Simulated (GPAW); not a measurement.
LiF (Griceite), treated twice.

```xyz
2
Lattice="0.0000 2.0140 2.0140 2.0140 0.0000 2.0140 2.0140 2.0140 0.0000" Properties=species:S:1:pos:R:3 pbc="T T T"
Li    0.0000    0.0000    0.0000
F     2.0140    2.0140    2.0140
```

The cell and positions come from the Crystallography Open Database and are kept as given unless a step says otherwise.

The first (GPAW, G0W0 on PBE, PAW, 8×8×8 mesh, 85 bands, screening to 175 eV, Godby-Needs plasmon pole) moved the gap on the mesh from 9.07 eV to 13.30 eV.

Question: What gap does the second give (GPAW, G0W0 with rALDA vertex on PBE, PAW, 8×8×8 mesh, 39 bands, screening to 105 eV, Godby-Needs plasmon pole)?

13.30 eV, that is +0.004 eV from the first. 

These stock PAW sets were not made for GW.

In the G0W0 with rALDA vertex run levels were corrected at 1 k point alone, so a gap called «on the mesh» is the least over those, and an edge elsewhere would be missed.

Wall times in the study that this comes from, which may hold more runs than are used here (GPAW, PBE, LiF, 2 atoms, k-mesh 8×8×8, cutoff 600 eV), all on 4 MPI ranks of Intel Xeon 6975P-C (Granite Rapids), shared host:

| run | bands | screening cutoff | frequencies | wall time |
| --- | --- | --- | --- | --- |
| states at fixed density | 95 | – | – | 4.5 s |
| GW | 85 | 175 eV | plasmon pole | 2 min |
| GW | 39 | 105 eV | plasmon pole | 38 s |

Each time is that of one step. Some steps read the files of earlier runs, which need not all be listed here.

[Paths, hosts, dates, memory and timing lines, banners, echoed tables and standing remarks are left out of the program output.]

[Logs are printed without paths, hosts, clocks, repeated set-up lines and the standing remarks that a program may print on its own settings, such as how far it seeks lower states.]

[Runs of the session that timed out or met a known fault of the program may be left out.]

[Hosts, paths, dates, database ids (printed as entryN), source tags and the programs' standing remarks are cut or masked in the printed files.]
